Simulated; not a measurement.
**SiC (P6_3mc):Si_i (6-fold void), thermodynamic levels from a 108-atom cell**

Aim: at which Fermi levels does Si_i (6-fold void) in SiC (P6_3mc) change its charge? The model is a cell of 108 host atoms with 1 Si put in.

Calculated with an electronic-structure code; place-levels on r2SCAN runs: charge-transition levels and formation energies with image-charge correction and potential alignment at the atomic sites; PAW set soft_1.

**Measured values to reproduce.**

“Charge spill-out and work function of few-layer graphene on SiC(0001)” (2018, arxiv:1806.04908) quotes from earlier work for SiC, 6H (bulk crystal, literature): band gap (indirect gap, experimental literature value) 3.03 eV [Literature value cited in passing in the theory part; temperature and measurement method …].

Most raw output is cut from this account.

## 1. Starting point

The cell holds 109 atoms: 55 Si and 54 C. Its edges and angles: a = 9.236 Å, b = 9.236 Å, c = 15.108 Å, α = 90.0°, β = 90.0°, γ = 120.0°. It derives from SiC (space group P6_3mc). Nearest the centre at fractional (0.111, 0.222, 0.437): Si109 at 0.00 Å, Si5 at 2.01 Å, Si53 at 2.01 Å, Si17 at 2.01 Å, C8 at 2.01 Å, C56 at 2.01 Å, C20 at 2.01 Å, Si74 at 2.37 Å.

The host's dielectric constants go in as inputs: (7.09, 7.09, 7.35) for the electrons alone, (10.43, 10.43, 10.95) with the ions, computed on the host (DFPT, PBEsol, on the r2SCAN cell), and a cell off the functional's own equilibrium shifts the ionic part.

The cell's shortest repeat is 9.2 Å.

## 2. Charge states

Levels follow from differences of total energies between charge states, each relaxed by itself.

Random displacements of about 0.05 Å break the site symmetry at the start, so that the relaxation can reach a distorted minimum if there is one. Forces are taken at one point at (¼, ¼, ¼). The cell holds 1 electron fewer than the neutral one, with a uniform background that keeps it neutral on the whole. The electron count is odd, so at least one spin is unpaired; this run locks the moment at 1 μB.

The sampling was tested on the host first: at the k-points planned (1x1x1 shifted 0.25 0.25 0.25) its energy lies -0.041 eV an atom from the dense-mesh value, a large miss, so this sampling is coarse for the host.

One state's input; the others differ in charge, spin, start and seed, and in occupations where the table says so.

qp1_M1.relax/input.yaml

```yaml
crystal:
  lattice:
    - [3.07866498, 0.0, 0.0]
    - [-1.53933249, 2.66620208, 0.0]
    - [0.0, 0.0, 15.1078644]
  atoms:
    - { symbol: Si, position: [0.33333333, 0.66666667, 0.8329854] }
    - { symbol: Si, position: [0.66666667, 0.33333333, 0.3329854] }
    - { symbol: Si, position: [0.66666667, 0.33333333, 0.66650102] }
    - { symbol: Si, position: [0.33333333, 0.66666667, 0.16650102] }
    - { symbol: Si, position: [0.0, 0.0, 0.49972248] }
    - { symbol: Si, position: [0.0, 0.0, 0.99972248] }
    - { symbol: C, position: [0.0, 0.0, 0.87436694] }
    - { symbol: C, position: [0.0, 0.0, 0.37436694] }
    - { symbol: C, position: [0.33333333, 0.66666667, 0.70799668] }
    - { symbol: C, position: [0.66666667, 0.33333333, 0.20799668] }
    - { symbol: C, position: [0.66666667, 0.33333333, 0.54152848] }
    - { symbol: C, position: [0.33333333, 0.66666667, 0.04152848] }
  supercell: [3, 3, 1]
  defects:
    - { interstitial: { symbol: Si, position: [0.111111, 0.222222, 0.437048] } }
total_charge: 1
basis:
  ecutwfc: 500
  xc_grid: 2
hamiltonian:
  xc: r2scan
  pseudopotentials: { kind: paw, paw: { folder: soft_1 } }
kpoints:
  mp_grid: { grid: [1, 1, 1], shift: [0.25, 0.25, 0.25] }
magnetization:
  spin_polarized: true
  initial_magnetization: 1
  spin_locking: { lock_magnetization: hard }
scf:
  occupations: { method: fixed }
  max_iter: 80
output:
  forces: true
  charged_corrections:
    epsilon: [7.09, 7.09, 7.35]
    static_epsilon: [10.43, 10.43, 10.95]
relax:
  f_tol: 0.02
  max_steps: 80
  random_displacement: { amplitude: 0.05, seed: 5208 }
checkpoint:
  write: "../qp1_M1.relax.run"
  compress: false
  write_wavefunctions: true
  write_every: 100000
```

Started as:

```
$ dft run input.yaml --threads 4 --pin off --max-ram 15073MiB --backend cpu --events-out ev --progress --plain --runs-dir out
```

Defect states can disperse in a cell of this size, so the energy is taken again at a 2×2×2 shifted mesh, on the relaxed structure.

The run of this state that the levels use, under r2SCAN:

qp1_M1.point/input.yaml

```yaml
crystal:
  checkpoint: "../qp1_M1.relax.run"
  host: checkpoint
total_charge: 1
basis:
  ecutwfc: 500
  xc_grid: 2
hamiltonian:
  xc: r2scan
  pseudopotentials: { kind: paw, paw: { folder: soft_1 } }
kpoints:
  mp_grid: { grid: [2, 2, 2], shift: [0.5, 0.5, 0.5] }
magnetization:
  spin_polarized: true
  initial_magnetization: 1
  spin_locking: { lock_magnetization: hard }
scf:
  occupations: { method: fermi_dirac, width: 0.01 }
  max_iter: 80
output:
  forces: true
  eigenvalues: true
  charged_corrections:
    epsilon: [7.09, 7.09, 7.35]
    static_epsilon: [10.43, 10.43, 10.95]
    defect_position: [0.111111, 0.222222, 0.437048]
  eigenstates: { localisation: true }
  populations: true
  efg: {}
checkpoint:
  read: "../qp1_M1.relax.run"
  write: "../qp1_M1.point.run"
  compress: false
  write_wavefunctions: false
  write_every: 100000
```

Relaxations under r2SCAN at one point at (¼, ¼, ¼); times on 4 threads of Arm Neoverse V2, shared host:

```csv
charge,moment (μB),occupations,outcome,steps,largest displacement against the far atoms (Å),time
0,0,fixed,converged,8,0.41,3.9 min
+1,1,fixed,converged,8,0.39,7.9 min
+2,0,fixed,converged,8,0.36,3.6 min
+3,1,fixed,converged,7,0.36,8.8 min
+4,0,fixed,converged,10,0.27,4.7 min
0,2,fixed,converged,7,0.44,8.3 min
```

Single points under r2SCAN at a 2×2×2 shifted mesh; times on 4 threads of Arm Neoverse V2, shared host:

```csv
charge,moment (μB),occupations,outcome,time
0,0,fermi-dirac,converged,3.5 min
+1,1,fermi-dirac,converged,7.8 min
+2,0,fermi-dirac,converged,3.1 min
+3,1,fermi-dirac,converged,8.1 min
+4,0,fermi-dirac,converged,3.2 min
0,2,fermi-dirac,converged,8.9 min
```

Distances (Å) from Si109 to the nearest atoms after relaxation with r2SCAN:

```csv
charge,moment (μB),1.,2.,3.,4.,5.,6.
0,0,C 1.85,C 1.86,C 1.87,Si 2.31,Si 2.31,Si 2.32
0,2,C 1.86,C 1.86,C 1.86,Si 2.32,Si 2.33,Si 2.33
+1,1,C 1.86,C 1.86,C 1.87,Si 2.31,Si 2.31,Si 2.31
+2,0,C 1.87,C 1.87,C 1.87,Si 2.31,Si 2.31,Si 2.31
+3,1,C 1.84,C 1.84,C 1.84,Si 2.35,Si 2.35,Si 2.36
+4,0,C 1.84,C 1.84,C 1.84,Si 2.33,Si 2.34,Si 2.35
```

## 3. Placing the levels, r2SCAN

A charged cell interacts with its images and the background, and its potential has another zero than the host's. place-levels removes the first by a point-charge model, screened by the static dielectric constant since the ions have relaxed around the charge, and the second by comparing potentials at atoms far from the defect.

The host is a run of the defect-free crystal in the same cutoffs, grids and k-points, so that basis and sampling errors cancel in part in the differences. The host is run in a cell of 12 atoms on a matching mesh. Its band edges are searched through the zone by a band path, so the gap is smaller than, or equal to, that on the mesh. Chemical potentials are energies per atom of Si (diamond), run with the same functional and cutoff.

levels.point.yaml

```yaml
host:
  run: host.point.run
states: [q0.point.run, qp1_M1.point.run, qp2.point.run, qp3_M1.point.run, qp4.point.run, q0_M2.point.run]
geometry_from:
  q0.point.run: q0.relax.run
  qp1_M1.point.run: qp1_M1.relax.run
  qp2.point.run: qp2.relax.run
  qp3_M1.point.run: qp3_M1.relax.run
  qp4.point.run: qp4.relax.run
  q0_M2.point.run: q0_M2.relax.run
  host.point.run: host.relax.run
chemical_potentials:
  Si:
    energy: -639.06578
    dataset: <sha256 of the dataset>
epsilon: [7.09, 7.09, 7.35]
static_epsilon: [10.43, 10.43, 10.95]
vertical:
  - { from: qp1_M1.point.run, to: qp1_M1.point_neutral.run }
  - { from: qp2.point.run, to: qp2.point_neutral.run }
  - { from: qp3_M1.point.run, to: qp3_M1.point_neutral.run }
  - { from: qp4.point.run, to: qp4.point_neutral.run }
```

Started as:

```
$ dft place-levels levels.point.yaml -- --threads 4 --pin off --max-ram 15073MiB
```

The job ended after 0.71 s (4 threads of Arm Neoverse V2, shared host).

Under r2SCAN the gap is 2.37 eV, (+4/+3) -0.19 (outside the gap) (with band filling), (+3/+2) 0.46, (+2/+1) 2.00, (+1/0) 2.32 eV.

Levels between the charges placed, in eV above the valence top:

```csv
,gap (eV),(+4/+3),(+3/+2),(+2/+1),(+1/0)
r2SCAN,2.37,-0.19,0.46,2.00,2.32
```

Corrections by state:

```csv
charge,moment (μB),image terms and alignment (eV),band filling (eV),ε used,"over the lowest of its charge, as the program ranks them, band filling apart (eV)"
+4,0.0,3.162,-0.206,"principal values (10.43, 10.43, 10.95)",0.000
+3,1.0,1.930,-,"principal values (10.43, 10.43, 10.95)",0.000
+2,0.0,0.959,-,"principal values (10.43, 10.43, 10.95)",0.000
+1,1.0,0.371,-,"principal values (10.43, 10.43, 10.95)",0.000
0,0.0,0.000,-,-,0.000
0,2.0,0.000,-,-,0.163
```

The charged structures listed were also run neutral, and place-levels reads from each pair, by the potential or the spins, how wide the charge is by which they differ; that can be the carrier of either run.

```csv
charge,rms radius (Å),spread where it is widest against the cell (Å),wide from (Å),reading
+4,4.3,2.20,1.39,wide
+3,4.6,2.36,1.39,wide
+2,5.3,3.09,1.39,wide
+1,5.3,3.17,1.39,wide
```

The neutral runs of these pairs need not share the spin of the lowest neutral state, and very wide values only mean spread over the cell.

From the program's caveats on the states, each cut to its opening words:

- charge +4: it parts from the run at its places by a charge that spreads by about 2.2 Å along one vector (1.4 Å or more is wide), by its potential at epsilon [7.09, 7.09, [...]
- charge +4: a band-filling correction moves a carrier to the host's band edge, which changes its energy by -0.206 eV
- charge +3 (1 μB): it parts from the run at its places by a charge that spreads by about 2.4 Å along one vector (1.4 Å or more is wide), by its potential at epsilon [7.09, 7.09, [...]
- charge +3 (1 μB): its sublattices stand up to 0.0495 Å off the host's, which by the two runs' forces adds about +0.01 eV to its energy against the host's, and moves the band [...]
- charge +3 (1 μB), +1 (1 μB), 0 (2 μB): flagged: stability check not made
- charge +2: it parts from the run at its places by a charge that spreads by about 3.1 Å along one vector (1.4 Å or more is wide), by its potential at epsilon [7.09, 7.09, [...]
- charge +2: its sublattices stand up to 0.0450 Å off the host's, which by the two runs' forces adds about +0.01 eV to its energy against the host's, and moves the band [...]
- charge +1 (1 μB): how wide its charge is, is not read beside other atoms or cores, and a band state would take no correction
- charge +1 (1 μB): its alignment with the host at atomic sites is doubtful: the mean over the far sites moves by -0.0972 eV from their farther parts to their nearer, more than [...]
- charge +1 (1 μB): the host's ions (past the first shell or, of a walk that freed a part, those that it held) aren't shown at rest: they stand up to 0.064 Å off their sites, 3.95 [...]
- charge +1 (1 μB): its sublattices stand up to 0.0467 Å off the host's, which by the two runs' forces adds about +0.03 eV to its energy against the host's, and moves the band [...]
- charge +1 (1 μB): its moments are held at its close (magnetization.spin_locking), by a field of 0.042 eV a Bohr magneton, and its energy and levels are of the state that this [...]
- charge 0: its alignment with the host at atomic sites is doubtful: the mean over the far sites moves by -0.1673 eV from their farther parts to their nearer, more than [...]
- charge 0: its sublattices stand up to 0.0578 Å off the host's, which by the two runs' forces adds about +0.05 eV to its energy against the host's, and moves the band [...]

Chemical potentials of the elements' reference phases, run alike. Formation energies (elemental references), with the Fermi level at the valence top and at the conduction bottom (gap 2.37 eV):

```csv
charge,at valence top (eV),at conduction bottom (eV),correction included (eV)
+4,5.68,15.16,2.96
+3,5.49,12.59,1.93
+2,5.95,10.68,0.96
+1,7.94,10.31,0.37
0,10.26,10.26,0.00
```

(Fermi level (eV), lowest formation energy (eV)): (0.00, 5.49), (0.22, 6.13), (0.43, 6.78), (0.65, 7.24), (0.86, 7.67), (1.08, 8.10), (1.29, 8.53), (1.51, 8.96), (1.72, 9.39), (1.94, 9.82), (2.15, 10.10), (2.37, 10.26)

## 4. Effect of the sampling

The relaxations' own energies give the levels at their sampling, for comparison.

levels.relax_mesh.yaml

```yaml
host:
  run: host.relax.run
states: [q0.relax.run, qp1_M1.relax.run, qp2.relax.run, qp3_M1.relax.run, qp4.relax.run, q0_M2.relax.run]
chemical_potentials:
  Si:
    energy: -639.06578
    dataset: <sha256 of the dataset>
```

Started as:

```
$ dft place-levels levels.relax_mesh.yaml -- --threads 4 --pin off --max-ram 15073MiB
```

Elapsed: 0.22 s, on 4 threads.

Levels between neighbouring charges, in eV above the valence top:

```csv
,gap (eV),(+4/+3),(+3/+2),(+2/+1),(+1/0)
"one point at (¼, ¼, ¼)",2.38,-0.21,0.51,2.08,2.36
a 2×2×2 shifted mesh,2.37,-0.19,0.46,2.00,2.32
```

Going from one point at (¼, ¼, ¼) to a 2×2×2 shifted mesh moves the levels that carry no band-filling term by up to 0.08 eV and formation energies against the elements by up to 0.17 eV; band-filling terms, which differ between samplings, are in these energies.

## 5. Levels against the band edges, PBEsol

PBEsol on the same structure is run to see how far the result rests on the functional, though not on the errors that semilocal functionals share.

qp1_M1.pbesol/input.yaml, as its differences from qp1_M1.point/input.yaml of step 2:

```diff
@@ -5,7 +5,7 @@
 basis:
-  ecutwfc: 500
+  ecutwfc: 420
   xc_grid: 2
 hamiltonian:
-  xc: r2scan
-  pseudopotentials: { kind: paw, paw: { folder: soft_1 } }
+  xc: pbesol
+  pseudopotentials: { kind: paw, paw: { folder: soft_1 }, xc_functional: pbe }
 kpoints:
@@ -30,4 +30,3 @@
 checkpoint:
-  read: "../qp1_M1.relax.run"
-  write: "../qp1_M1.point.run"
+  write: "../qp1_M1.pbesol.run"
   compress: false
```

It took 4.6 min on 4 threads; peak memory 6.9 GiB; 18 min of CPU time.

levels.pbesol.yaml

```yaml
host:
  run: host.pbesol.run
  levels_from: { run: edges.pbesol.run }
states: [q0.pbesol.run, qp1_M1.pbesol.run, qp2.pbesol.run, qp3_M1.pbesol.run, qp4.pbesol.run, q0_M2.pbesol.run]
geometry_from:
  q0.pbesol.run: q0.relax.run
  qp1_M1.pbesol.run: qp1_M1.relax.run
  qp2.pbesol.run: qp2.relax.run
  qp3_M1.pbesol.run: qp3_M1.relax.run
  qp4.pbesol.run: qp4.relax.run
  q0_M2.pbesol.run: q0_M2.relax.run
  host.pbesol.run: host.relax.run
chemical_potentials:
  Si:
    energy: -621.49341
    dataset: <sha256 of the dataset>
```

Started as:

```
$ dft place-levels levels.pbesol.yaml -- --threads 4 --pin off --max-ram 15073MiB
```

Elapsed: 0.46 s, on 4 threads.

Under PBEsol the gap is 1.90 eV, (+4/+3) 0.00 (with band filling), (+3/+2) 0.22, (+2/+1) 1.57, (+1/0) 1.87 eV.

## 6. Side by side

Levels between neighbouring charges, in eV above each run's own valence top:

```csv
,gap (eV),(+4/+3),(+3/+2),(+2/+1),(+1/0),CPU time a state at this stage (restarts are quicker than cold starts)
"r2SCAN, 2×2×2 shifted mesh",2.37,-0.19,0.46,2.00,2.32,22 min
"PBEsol on r2SCAN structures, 2×2×2 shifted mesh",1.90,0.00,0.22,1.57,1.87,14 min
```

## 7. What came out

| Item | Value |
| --- | --- |
| gap of the host | 2.37 eV (r2SCAN) |
| level (plus 4/plus 3) | 0.19 eV below the valence top (-0.40 eV above the valence top without the band-filling term) |
| level (plus 3/plus 2) | 0.46 eV above the valence top |
| level (plus 2/plus 1) | 2.00 eV above the valence top |
| level (plus 1/0) | 2.32 eV above the valence top |
| lowest of the charges placed, just above the valence top (0.02 eV) | +3 |
| lowest of the charges placed, just below the conduction bottom (0.02 eV) | 0 |
| lowest formation energy at mid-gap of the charges run, elemental references | 8.31 eV |

In words: Of the charges placed (0, +1, +2, +3 and +4), the lowest changes at 0.46 eV (+3/+2), 2.00 eV (+2/+1) and 2.32 eV (+1/0) above the valence top, in a gap of 2.37 eV. (+3/+2), (+2/+1) and (+1/0) lie nearer to a band edge than the share of the finite-size correction in them (0.97, 0.59 and 0.37 eV), and that correction holds for a localised charge alone. (+1/0) lies 0.05 eV from a band edge, less than the doubt on such levels. Charges below 0 were not placed, so these runs say nothing of levels that involve them. States placed: +4 at 0 μB; +3 at 1 μB; +2 at 0 μB; +1 at 1 μB; 0 at 0 μB and 2 μB. Other spin states or structures, where not listed, weren't placed. The program finds carriers beyond a band edge of the host and adds a band-filling term at charge +4 (-0.21 eV); steps to such a charge show no bound level, and a defect level inside a band would be read the same way. Corrections reach 3.2 eV, so the cell is small for these charges and their levels are rough. Going from one point at (¼, ¼, ¼) to a 2×2×2 shifted mesh moves the levels that carry no band-filling term by up to 0.08 eV and formation energies against the elements by up to 0.17 eV; band-filling terms, which differ between samplings, are in these energies. The program doubts the alignment of potentials for at least one state, a sign that the cell is small. What this leaves open: r2SCAN makes the gap too small and tends to spread out bound carriers; force components of up to 0.47 eV/Å remain in a run at the final settings.

Comparison with the measured values:

| quantity | measured | PBEsol | r2SCAN |
| --- | --- | --- | --- |
| band gap (least gap of the host) (eV) | 3.03 | 1.90 (-1.13 eV) | 2.37 (-0.66 eV) |

Measured values from arxiv:1806.04908 (2018).

Verdict: For the band gap, of the levels listed nearest comes r2SCAN (-0.66 eV, a clear miss) and farthest PBEsol (-1.13 eV, a clear miss). Local and semilocal functionals usually give gaps below the measured ones. Zero-point and thermal motion shift the measured gap.

[Logs are printed without paths, hosts, clocks, repeated set-up lines and the standing remarks that a program may print on its own settings, such as how far it seeks lower states.]

[Hosts, paths, dates, database ids (printed as entryN), source tags and the programs' standing remarks are cut or masked in the printed files.]

[Where a table of states has a column of steps, it counts the stored structures, which are thinned; the runs took as many ionic steps or more.]

[A defect's name tells the site on which it was built; relaxed atoms can leave that site.]

[For some hosts the program warned that the k-mesh of the response run may be too coarse for force constants and the static dielectric constant; such warnings are not shown here.]
